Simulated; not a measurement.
# Optical response of a layer of CdF2 (model structure), part 2 of 2

Wanted: the polarisability per area and the absorbance of a CdF2 (model structure) sheet. The cell was made here by substitution or stacking, whether or not such a phase is known.

DFT, PBE, plane-wave PAW, default files, scalar-relativistic, independent-particle optical response without local fields.

So far: The starting structure; Relaxation.

**3. Ground state and bands**

The self-consistent density comes first; it also tells whether there is a gap, which decides the occupations and the need for a Drude term.

This step: DFT, PBE, plane-wave PAW, default files, scalar-relativistic, ground state.

The cell differs from the one that the last finished run ended in (c 28.265 → 16.990 Å).

input.yaml

```yaml
crystal:
  lattice:
    - [3.5531894149, -3.5e-09, 0.0]
    - [1.7765947104, 3.077152296, 0.0]
    - [0.0, 0.0, 16.99]
  atoms:
    - { symbol: Cd, position: [0.6666666667, 0.6666666667, 0.5] }
    - { symbol: F, position: [0.0, 0.0, 0.5585224801] }
    - { symbol: F, position: [0.3333333333, 0.3333333333, 0.4414775199] }
kpoints:
  mp_grid: { grid: [9, 9, 1] }
  band_path:
    path:
      - [0.0, 0.0, 0.0]
      - [0.0, -0.5, 0.0]
      - [0.33333333, -0.33333333, 0.0]
      - [0.0, 0.0, 0.0]
    npoints: 20
scf:
  occupations: { method: fermi_dirac, width: 0.05 }
  n_extra_bands: 7
hamiltonian:
  xc: pbe
  pseudopotentials: { kind: paw }
output:
  forces: true
  stress: true
  populations: true
  write_bands: true
```

Run with:

```
$ dft run input.yaml --threads 4 --pin off --max-ram 8192MiB --backend cpu --events-out ev --progress --plain --runs-dir out
```

Numbers of over 12 decimals in the logs are rounded to 6 here.

The log of the run:

```text
[...]
Crystal: 3 atoms, lattice volume = 185.764 Å³
Basis set: ecut = 420 eV, 3591 PW (Γ), exchange–correlation on 48×48×240 points (8 copies of the dense FFT grid, shifted against one another)
Bands: 24, of which v1, the nominal top of the filled ones, is band 17 counted from 1 (16 counted from 0)
Symmetry: 12 space group operations
[...]
k-points: 12 of 81
[...]
SCF iter   1: F=—  HF=-9871.957644 eV  |F-HF|=—  |Δ(HF+E_count)|=         —  Δρ=6.27e-4  dr2=3.90e-3  ethr=1.77e-3  ⟨swp⟩=6.8  Hψ=1435  notcnv=0  defer=3
[...]
SCF iter   6: F=-9871.956453 eV  HF=-9871.956453 eV  |F-HF|=1.00e-9  |Δ(HF+E_count)|=   1.02e-7  Δρ=3.50e-6  dr2=1.40e-8  ethr=2.32e-10  ⟨swp⟩=9.3  Hψ=1534  notcnv=0
SCF 1 converged in 6 iterations: F = -9871.956453 eV  dr2 = 1.40e-8
[...]
NSCF: frozen V_eff on 61 k-points
SCF converged after 6 iterations
Free energy (F): -9871.956453 eV
[...]
Internal energy: -9871.956453 eV  (E = F + TS)
E sigma→0 (E₀):  -9871.956453 eV
Fermi energy:    -3.593074 eV
[...]
--- Forces (eV/Å), atoms counted from 1 ---
  atom   1  Cd    -0.00000000     0.00000000     0.00000000
  atom   2  F     -0.00000000     0.00000000    -0.00009703
  atom   3  F     -0.00000000    -0.00000000     0.00009703
  max |Σ_I F_I| component: 3.47e-18 eV/Å
--- Stress (GPa, compression-positive) ---
       -0.000034      -0.000000      -0.000000
       -0.000000      -0.000034      -0.000000
       -0.000000      -0.000000      -0.000378
  P = ⅓ Tr σ = -0.0001 GPa (-0.001 kbar)
--- Band table (eV; the first three rows and the last of 12) ---
  k-point 0: bands = [... 13 lower, -6.7521, -6.4038, -5.6028, -5.6028, -1.7320, 1.6652, 3.0109, 3.7749, ... 3 higher]
  k-point 1: bands = [... 13 lower, -6.7232, -6.3534, -5.7620, -5.6283, -1.3930, 1.9011, 3.1962, 3.9891, ... 3 higher]
  k-point 2: bands = [... 13 lower, -6.8890, -6.2771, -6.0551, -5.6586, -0.5233, 2.5352, 3.7437, 4.6081, ... 3 higher]
  k-point 11: bands = [... 13 lower, -7.3340, -7.0559, -5.8586, -5.8586, 2.1932, 5.2795, 5.4933, 5.4933, ... 3 higher]
--- Löwdin populations: 3 sites ---
  site symbol       q [e]
     0     Cd     18.4534
     1      F      7.7011
     2      F      7.7011
  spilling = 0.004249 (of n_electrons = 34.000000)
```

It took 2 s on 4 threads of Intel Xeon Platinum 8375C at 2.90GHz (Ice Lake), shared host; peak memory 0.52 GiB.

Reading the cycles: dr2 is the Hartree energy of the density residual (eV), the measure of convergence; HF is the Harris–Foulkes estimate of the energy, which meets the free energy F at convergence.

Read-outs, printed or worked out from the files:

* free energy: -9871.9565 eV
* Fermi energy: -3.593 eV
* gap by band count: 3.871 eV
* electrons: 34
* symmetry operations: 12
* gap on the k-mesh: 3.871 eV
* gap on the path: 3.871 eV
* least direct gap on the path: 3.871 eV

There is a gap, 3.87 eV on the path, so no carriers' term is needed.

The electronic bands at the labelled points (eV, zero at the Fermi level; v1 is the highest filled band, c1 the lowest empty one):

```tsv
point	v4	v3	v2	v1	c1	c2	c3	c4
Γ	-3.16	-2.81	-2.01	-2.01	1.86	5.26	6.60	7.37
halfway	-3.39	-2.71	-2.48	-2.07	3.34	6.33	7.53	8.41
M	-3.88	-3.01	-2.30	-2.02	5.37	7.31	8.43	9.77
halfway	-3.77	-3.13	-2.29	-2.17	5.54	7.85	8.60	9.99
K	-3.74	-3.46	-2.27	-2.27	5.79	8.87	9.09	9.09
halfway	-3.38	-2.77	-2.44	-2.16	3.74	6.66	7.82	8.74
Γ	-3.16	-2.81	-2.01	-2.01	1.86	5.26	6.60	7.37
```

**4. Spectrum**

The spectrum is a sum over vertical transitions between filled and empty bands at the fixed density, so many empty bands are needed.

This step: DFT, PBE, plane-wave PAW, default files, scalar-relativistic, independent-particle optical response without local fields.

input.yaml, the sections that differ from step 3:

```yaml
kpoints:
  mp_grid: { grid: [9, 9, 1] }
scf:
  occupations: { method: fixed }
output:
  optics:
    e_range: [0, 15]
    de: 0.05
    sigma: 0.15
    nscf_kmesh: { grid: [15, 15, 1] }
    bands: { spectra_wanted_up_to: 15 }
# crystal, hamiltonian: as in step 3
```

The log of the run:

```text
[...]
Crystal: 3 atoms, lattice volume = 185.764 Å³
Basis set: ecut = 420 eV, 3591 PW (Γ)
Bands: 21, of which v1, the nominal top of the filled ones, is band 17 counted from 1 (16 counted from 0)
Symmetry: 12 space group operations
[...]
k-points: 12 of 81
[...]
SCF iter   1: F=—  HF=-9871.957514 eV  |F-HF|=—  |Δ(HF+E_count)|=         —  Δρ=6.27e-4  dr2=3.86e-3  ethr=1.77e-3  ⟨swp⟩=5.2  Hψ=1098  notcnv=0  defer=18
[...]
SCF iter   9: F=-9871.956495 eV  HF=-9871.956495 eV  |F-HF|=7.28e-12  |Δ(HF+E_count)|=  4.00e-11  Δρ=2.01e-8  dr2=4.45e-13  ethr=1.00e-12  ⟨swp⟩=8.2  Hψ=1044  notcnv=0
SCF 1 converged in 9 iterations: F = -9871.956495 eV  dr2 = 4.45e-13
[...]
output.optics: what the bands over the 43 summed would add to eps1, eps2 and the energy-loss function is held between a lower and an upper bound (9 Lanczos steps). eps1, eps2 and their loss function (loss_summed_bands) are given on every row as the summed bands alone make them. Along an axis, on a row where the two bounds hold the loss function to about 1 % of the greater of itself and 0.5 % of |1/eps|, its cell (loss_completed) is given, with the completed eps1 and eps2 that it is formed of (a cell that is left empty reads nan in the table and null in the record). The two bounds hold it so along every axis on all 301 rows up to 15.000 eV. [rest of the remark cut]
SCF converged after 9 iterations
Free energy (F): -9871.956495 eV
[...]
Internal energy: -9871.956495 eV  (E = F + TS)
E sigma→0 (E₀):  -9871.956495 eV
Fermi energy:    -5.602698 eV
[...]
--- Band table (eV; the first three rows and the last of 12) ---
  k-point 0: bands = [... 13 lower, -6.7521, -6.4038, -5.6027, -5.6027, -1.7320, 1.6657, 3.0146, 3.7818]
  k-point 1: bands = [... 13 lower, -6.7232, -6.3534, -5.7620, -5.6283, -1.3930, 1.9016, 3.1999, 3.9959]
  k-point 2: bands = [... 13 lower, -6.8889, -6.2771, -6.0550, -5.6586, -0.5233, 2.5359, 3.7474, 4.6148]
  k-point 11: bands = [... 13 lower, -7.3339, -7.0559, -5.8585, -5.8585, 2.1932, 5.2799, 5.4931, 5.4931]
```

The job ended after 12 s (4 threads; peak memory 0.96 GiB).

Read-outs, printed or worked out from the files:

```
static polarisability along x                         : 0.6194 Å
onset (0.5 % absorbance, or the direct gap if higher) : 4.853 eV
strongest absorbance peak                             : 9.483 eV
peak absorbance                                       : 7.472 %
least direct gap on the mesh                          : 3.871 eV
bands summed                                          : 43
spectra valid up to                                   : 20.55 eV
program's estimate of the k-sum error in Im epsilon   : 0.06 %
electrons in the f-sum                                : 7.171
```

The absorbance of the free sheet, E ∥ x or y has structure finer than the step of the table below, so its rows give means over 0.5 eV, whole bins alone (the curve runs from 0 to 15 eV). Peaks (eV: height): 9.50: 7.45, 12.25: 4.77, 13.70: 4.15.

Table of absorbance of the free sheet, E ∥ x or y by photon energy; means over each step:

```tsv
photon energy (eV)	absorbance of the free sheet, E ∥ x or y (%)
3.5	2.5e-4
4.0	0.0564
4.5	0.217
5.0	1.57
5.5	2.49
6.0	2.22
6.5	2.03
7.0	1.94
7.5	2.66
8.0	2.60
8.5	2.81
9.0	4.11
9.5	6.36
10.0	2.71
10.5	2.25
11.0	2.16
11.5	2.61
12.0	4.35
12.5	4.00
13.0	2.87
13.5	3.93
14.0	3.72
14.5	4.11
```

The Im polarisability per area, E ∥ x or y has structure finer than the step of the table below, so its rows give means over 0.5 eV, whole bins alone (the curve runs from 0 to 15 eV). Peaks (eV: height): 5.20: 0.853, 9.50: 1.33, 12.25: 0.642.

The Im polarisability per area, E ∥ x or y by photon energy; means over each step:

```tsv
photon energy (eV)	Im polarisability per area, E ∥ x or y (Å)
3.5	1.1e-4
4.0	0.0216
4.5	0.0753
5.0	0.495
5.5	0.730
6.0	0.596
6.5	0.501
7.0	0.443
7.5	0.573
8.0	0.524
8.5	0.533
9.0	0.747
9.5	1.13
10.0	0.439
10.5	0.344
11.0	0.316
11.5	0.366
12.0	0.595
12.5	0.525
13.0	0.357
13.5	0.476
14.0	0.434
14.5	0.464
```

The Re polarisability per area, E ∥ x or y by photon energy:

```tsv
photon energy (eV)	Re polarisability per area, E ∥ x or y (Å)
0.0	0.619
0.5	0.621
1.0	0.627
1.5	0.638
2.0	0.654
2.5	0.678
3.0	0.712
3.5	0.766
4.0	0.866
4.5	0.987
5.0	1.41
5.5	0.712
6.0	0.563
6.5	0.519
7.0	0.565
7.5	0.551
8.0	0.484
8.5	0.555
9.0	0.701
9.5	0.0681
10.0	-0.104
10.5	0.114
11.0	0.178
11.5	0.377
12.0	0.312
12.5	0.0466
13.0	0.238
13.5	0.199
14.0	0.131
14.5	0.330
15.0	0.105
```

**5. Static response with local fields**

A static field by perturbation theory: the induced potential is included, and the Born charges come with it.

This step: DFT, PBE, plane-wave PAW, default files, scalar-relativistic, static field response by perturbation theory with local fields.

input.yaml, the sections that differ from step 4:

```yaml
crystal:
  lattice:
    - [3.5531894149, -3.5e-09, 0.0]
    - [1.7765947104, 3.077152296, 0.0]
    - [0.0, 0.0, 16.99]
  atoms:
    - { symbol: Cd, position: [0.6666666667, 0.6666666667, 0.5] }
    - { symbol: F, position: [0.0, 0.0, 0.5585224801] }
    - { symbol: F, position: [0.3333333333, 0.3333333333, 0.4414775199] }
  periodic: [true, true, false]
dielectric: {}
# kpoints, scf, hamiltonian: as in step 4
# output: removed
```

The log of the run:

```text
[...]
Warning: crystal.symmetry: narrowed to the stabiliser of the run's FFT grids — unitary ops 12 → 6. A dielectric: run reduces its k-points by its symmetry operations and, unless it solves one direction alone, fills in the field directions that it does not solve by them, which is exact only for operations that map its FFT grids onto themselves: under any other, a row that it fills in would bear another direction's share of the grids' error, or an atom's Born charges a like atom's. Excluded: 6 operations. The run can therefore solve more perturbations, solve them on more k-points, or both, and cost more. [rest of the remark cut]
[...]
Crystal: 3 atoms, lattice volume = 303.708 Å³
Basis set: ecut = 420 eV, 5871 PW (Γ), exchange–correlation on 48×48×384 points (8 copies of the dense FFT grid, shifted against one another)
Bands: 21, of which v1, the nominal top of the filled ones, is band 17 counted from 1 (16 counted from 0)
Symmetry: 12 space group operations
k-points: 25 of 81 (irreducible under 2 space group operations, time reversal used)
[...]
SCF iter   1: F=—  HF=-9871.955638 eV  |F-HF|=—  |Δ(HF+E_count)|=         —  Δρ=5.41e-4  dr2=4.21e-3  ethr=1.77e-3  ⟨swp⟩=6.4  Hψ=2566  notcnv=0  defer=40
[...]
SCF iter   8: F=-9871.956393 eV  HF=-9871.956393 eV  |F-HF|=2.18e-11  |Δ(HF+E_count)|=   1.99e-9  Δρ=1.62e-7  dr2=6.32e-11  ethr=1.00e-12  ⟨swp⟩=15.5  Hψ=3609  notcnv=0
SCF 1 converged in 8 iterations: F = -9871.956393 eV  dr2 = 6.32e-11
[...]
DFPT response loops at Γ: preconditioner auto → none (the input reference at scf.mixing.eps_inf says where Resta's filter doesn't serve); β = 0.50; Broyden in place of MSR1
SCF converged after 8 iterations
Free energy (F): -9871.956393 eV
[...]
Internal energy: -9871.956393 eV  (E = F + TS)
E sigma→0 (E₀):  -9871.956393 eV
Fermi energy:    -8.792246 eV
[...]
--- Band table (eV; the first three rows and the last of 25) ---
  k-point 0: bands = [... 13 lower, -9.9415, -9.5932, -8.7922, -8.7922, -4.9214, -1.5252 (-1.5252°), -0.0950, 0.2006]
  k-point 1: bands = [... 13 lower, -9.9127, -9.5429, -8.9514, -8.8177, -4.5824, -1.2895 (-1.2895°), 0.0880, 0.4038]
  k-point 2: bands = [... 13 lower, -10.0783, -9.4665, -9.2444, -8.8480, -3.7127, -0.6555 (-0.6555°), 0.6270, 1.0039]
  k-point 24: bands = [... 13 lower, -10.5186, -9.9945, -9.0738, -9.0033, -1.2614, 1.4640, 1.7614, 3.2330]
  ° read free of the cell's end (the report's vacuum.weakly_bound_levels)
--- Dielectric response (ions clamped): 2 representative field directions + reference, on 25 of 81 k-points (Σ response iterations 16) ---
  ε∞ (high-frequency dielectric tensor):
        1.267686     0.000000     0.000000
        0.000000     1.267686    -0.000000
        0.000000    -0.000000     1.084317
  α∞ (the layer's polarisability for a field applied outside it; Å, Gaussian; ε∞ is over the cell's 27.777 Å):
        0.591704     0.000000     0.000000
        0.000000     0.591704    -0.000000
        0.000000    -0.000000     0.186377
  Born effective charges Z* (e; rows j = field, columns β = displacement):
    site 0:
         2.56842   -0.00000    0.00000
         0.00000    2.56842    0.00000
         0.00000   -0.00000    0.74619
    site 1:
        -1.28421    0.00000   -0.00000
        -0.00000   -1.28421   -0.00000
        -0.00000    0.00000   -0.37310
    site 2:
        -1.28421    0.00000   -0.00000
        -0.00000   -1.28421   -0.00000
        -0.00000    0.00000   -0.37310
  Z* charge neutrality: 7.470e-6 e pre-enforcement
  k-mesh period / interband length: 32.0 Å / 1.03 Å = 31.04 at k = (0.0000, 0.0000, 0.0000), direct gap 3.871 eV — 14 or more, which is no proof of convergence; an axis of the mesh has one division: compare the results on two meshes, or along an axis of vacuum in a longer cell
```

The job ended after 15 s (4 threads; peak memory 0.97 GiB; 54 s of CPU time).

Numbers from this step:

| Quantity | Value |
| --- | --- |
| static polarisability along x | 0.5917 Å |

Polarisability per area with local fields (Å):

```
0.5917 0.0000 0.0000
0.0000 0.5917 0.0000
0.0000 0.0000 0.1864
```

Diagonal elements. Born, by row:

```tsv
atom	Z*xx (e)	Z*yy (e)	Z*zz (e)
Cd1	2.568	2.568	0.746
F2	-1.284	-1.284	-0.373
F3	-1.284	-1.284	-0.373
```

The principal values of the polarisability per area with local fields are 0.1864, 0.5917 and 0.5917 Å.

**6. Outcome**

```
gap on the path                                                   : 3.87 eV
least direct gap on the path                                      : 3.87 eV
static polarisability along x                                     : 0.619 Å
onset (0.5 % absorbance, or the direct gap if higher)             : 4.85 eV
strongest absorbance peak                                         : 9.48 eV
peak absorbance                                                   : 7.47 %
static polarisability along x (static response with local fields) : 0.592 Å
```

**Reading.** At this level (PBE, independent particles) the CdF2 sheet has a static in-plane polarisability of 0.62 Å (0.59 Å with local fields) and absorbs 0.0 % of green light at normal incidence. The gap on the path is direct, 3.87 eV. The absorbance passes 0.5 % only at 4.85 eV, 0.98 eV above the least direct gap: the lowest transitions are weak or forbidden for this polarisation, or few states take part. In the base run the highest peak of the absorbance is 7.5 % of normally incident light, at 9.48 eV (E ∥ x, up to 15 eV). With local fields and the functional's kernel the static response is 0.592 against 0.619 for independent particles (-4 %). In the base spectrum excitons and phonon-assisted transitions are missing, and so are local fields; PBE gaps are as a rule too small, which pulls the onset down and the polarisability up. In the base run ε includes the program's bounded estimate of what the bands above those summed add. In the base run the cell is 17.0 Å high, and the in-plane polarisability is (ε − 1) times that height over 4π; a run in another cell uses its own height.

[Logs are printed without paths, hosts, clocks, repeated set-up lines and the standing remarks that a program may print on its own settings, such as how far it seeks lower states.]

[Hosts, paths, dates, database ids (printed as entryN), source tags and the programs' standing remarks are cut or masked in the printed files.]
